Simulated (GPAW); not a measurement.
# O K edges of VBrO, CoBiO3 and CrCuO2

How do the cations around the absorber shape the O K edge?

Each spectrum comes from a core-hole supercell calculation (GPAW, LDA (with +U on some cations), full core hole (charged cell), supercells with 5.1 to 5.9 Å between holes, Gaussian full width 0.9 eV up to 4 eV, rising linearly to 3.5 eV at 25 eV, without spin-orbit coupling). Logs are left out.

**1. The absorbers**

| crystal | absorber's surroundings | own zero (eV) | rising edge (eV) | first and strongest maxima up to 24 eV above its own zero, eV (height) |
| --- | --- | --- | --- | --- |
| VBrO (Pmmn) | 2 V at 1.97 Å and 2 V at 2.07 Å (4-fold, site symmetry mm2) | 525.6 | 526.8 | 2.3 eV (2.36), 6.6 eV (1.14), 9.1 eV (1.24) and 18.9 eV (0.95) |
| CoBiO3 (P4mm) | 2 Co at 1.89 Å and 2 Bi at 2.35 Å (4-fold, site symmetry 2mm) | 524.8 | 525.4 | 2.7 eV (2.82), 9.8 eV (2.05), 12.1 eV (1.81) and 18.2 eV (0.96) |
| CrCuO2 (R-3m) | 1 Cu at 1.85 Å and 3 Cr at 1.99 Å (distorted tetrahedral, site symmetry 3m) | 526.3 | 526.5 | 1.0 eV (1.87), 2.2 eV (1.60), 10.4 eV (1.81) and 17.8 eV (0.91) |

The rising edge is the photon energy at which the scaled intensity first reaches 0.6 (total-energy differences plus the lowest empty eigenvalue of the charged cell, nothing else added); it carries a common error. In the free atom LDA prices this hole about 4 eV below PBE, which is itself good to a few eV.

**2. The spectra**

Energy from 524.8 eV, the lowest zero; each curve has a mean of 1 over its first 20 eV:

```
E (eV)  VBrO  CoBiO3  CrCuO2
 -2.00  0.00    0.00    0.00
 -1.25  0.00    0.00    0.00
 -0.50  0.00    0.02    0.00
  0.25  0.01    0.43    0.00
  1.00  0.16    0.70    0.06
  1.75  0.45    1.11    0.81
  2.50  1.74    2.58    1.86
  3.25  2.27    1.92    1.50
  4.00  1.53    0.68    1.52
  4.75  0.70    0.25    1.30
  5.50  0.18    0.02    0.45
  6.25  0.54    0.01    0.27
  7.00  1.06    0.07    0.46
  7.75  1.08    0.31    0.58
  8.50  1.03    0.88    0.65
  9.25  1.17    1.77    1.04
 10.00  1.24    2.02    1.40
 10.75  1.18    1.67    1.59
 11.50  1.19    1.69    1.78
 12.25  1.16    1.80    1.77
 13.00  1.16    1.47    1.52
 13.75  1.15    0.98    1.24
 14.50  1.02    0.71    0.97
 15.25  0.86    0.62    0.69
 16.00  0.77    0.64    0.48
 16.75  0.74    0.76    0.43
 17.50  0.75    0.91    0.55
 18.25  0.83    0.96    0.76
 19.00  0.92    0.93    0.90
 19.75  0.95    0.92    0.87
 20.50  0.90    0.89    0.76
 21.25  0.80    0.81    0.63
 22.00  0.70    0.68    0.53
 22.75  0.64    0.56    0.43
 23.50  0.62    0.48    0.36
 24.25  0.62    0.45    0.33
 25.00  0.62    0.46    0.37
 25.75  0.61    0.48    0.44
 26.50  0.60    0.53    0.52
 27.25  0.60    0.59    0.60
 28.00  0.61    0.64    0.67
 28.75  0.65    0.67    0.73
 29.50  0.70    0.68    0.78
 30.25  0.75    0.69    0.83
 31.00  0.77    0.72    0.87
 31.75  0.77    0.78    0.91
```

**3. Reading**

After the best relative shift (up to 4 eV allowed) the most alike pair, CrCuO2 (R-3m) and VBrO (Pmmn), differs by 33 % r.m.s., the least alike, CoBiO3 (P4mm) and VBrO (Pmmn), by 36 %. Between 0 and 20 eV on the axis shown, these two part most near 7.2 eV, where VBrO (Pmmn) is higher by 1.0. The rising edges span 1.4 eV, lowest for CoBiO3 (P4mm). For VBrO (Pmmn): a K edge sees empty p states; the first features are O p mixed into the empty d states of the V neighbours, and the broad ones above probably into the cations' higher empty bands. For CoBiO3 (P4mm): a K edge sees empty p states; the first features are O p mixed into the empty d states of the Co neighbours, and the broad ones above probably into the cations' higher empty bands. For CrCuO2 (R-3m): a K edge sees empty p states; the first features are O p mixed into the empty d states of the Cr neighbours, and the broad ones above probably into the cations' higher empty bands.

The hole lies in one spin channel, while the script sums the empty states of both and takes the lower zero; where the two channels are split, this blurs and shifts the curve. The spins start ferromagnetically in a simple order, which needn't be the measured one; gap and edge can depend on it. The spins start antiferromagnetically in a simple order, which needn't be the measured one; gap and edge can depend on it. Lifetime broadening is put in by hand, and intensities beyond about 20 eV depend on it. Meshes are coarse enough for small ripples in VBrO (Pmmn), CoBiO3 (P4mm) and CrCuO2 (R-3m). All cells keep the holes under 6.5 Å apart, so shapes are probably not fully converged. CoBiO3 (P4mm) has several inequivalent sites of the absorber; only the listed one is shown, while a measurement adds them all. The structures are entries of the Crystallography Open Database and the Materials Project (computed), used as given.

Measured cost of this study's runs, whether or not they are used above (GPAW, LDA+U, spin-polarised, cutoff 500 eV), on shared hosts:

| run | formula | atoms | k-mesh | spectrum's k-mesh | empty bands | core hole | hardware | runs | wall time |
| --- | --- | --- | --- | --- | --- | --- | --- | --- | --- |
| SCF | CrCuO2 | 4 | 10×10×10 | – | – | – | 4 MPI ranks of Arm Neoverse V2 | 1 | 2.7 min |
| SCF | CrCuO2 | 16 | 3×3×3 | – | – | – | 4 MPI ranks of Arm Neoverse V2 | 1 | 77 s |
| core-level spectrum | CrCuO2 | 16 | 3×3×3 | 3×3×3 | 127 | FCH | 4 MPI ranks of Arm Neoverse V2 | 1 | 3.4 min |
| SCF | CoBiO3 | 10 | 3×3×3 | – | – | – | 4 MPI ranks of Intel Xeon Platinum 8488C (Sapphire Rapids) | 2 | 63 to 66 s each |
| core-level spectrum | CoBiO3 | 10 | 3×3×3 | 4×4×4 | 79 | FCH | 4 MPI ranks of Intel Xeon Platinum 8488C (Sapphire Rapids) | 1 | 2.4 min |
| SCF | VBrO | 6 | 5×5×2 | – | – | – | 4 MPI ranks of Arm Neoverse V1 | 1 | 30 s |
| SCF | VBrO | 12 | 3×3×3 | – | – | – | 4 MPI ranks of Arm Neoverse V1 | 1 | 100 s |
| core-level spectrum | VBrO | 12 | 3×3×3 | 3×3×3 | 151 | FCH | 4 MPI ranks of Arm Neoverse V1 | 1 | 13 min |

[Logs are printed without paths, hosts, clocks, repeated set-up lines and the standing remarks that a program may print on its own settings, such as how far it seeks lower states.]

[Hosts, paths, dates, database ids (printed as entryN), source tags and the programs' standing remarks are cut or masked in the printed files.]
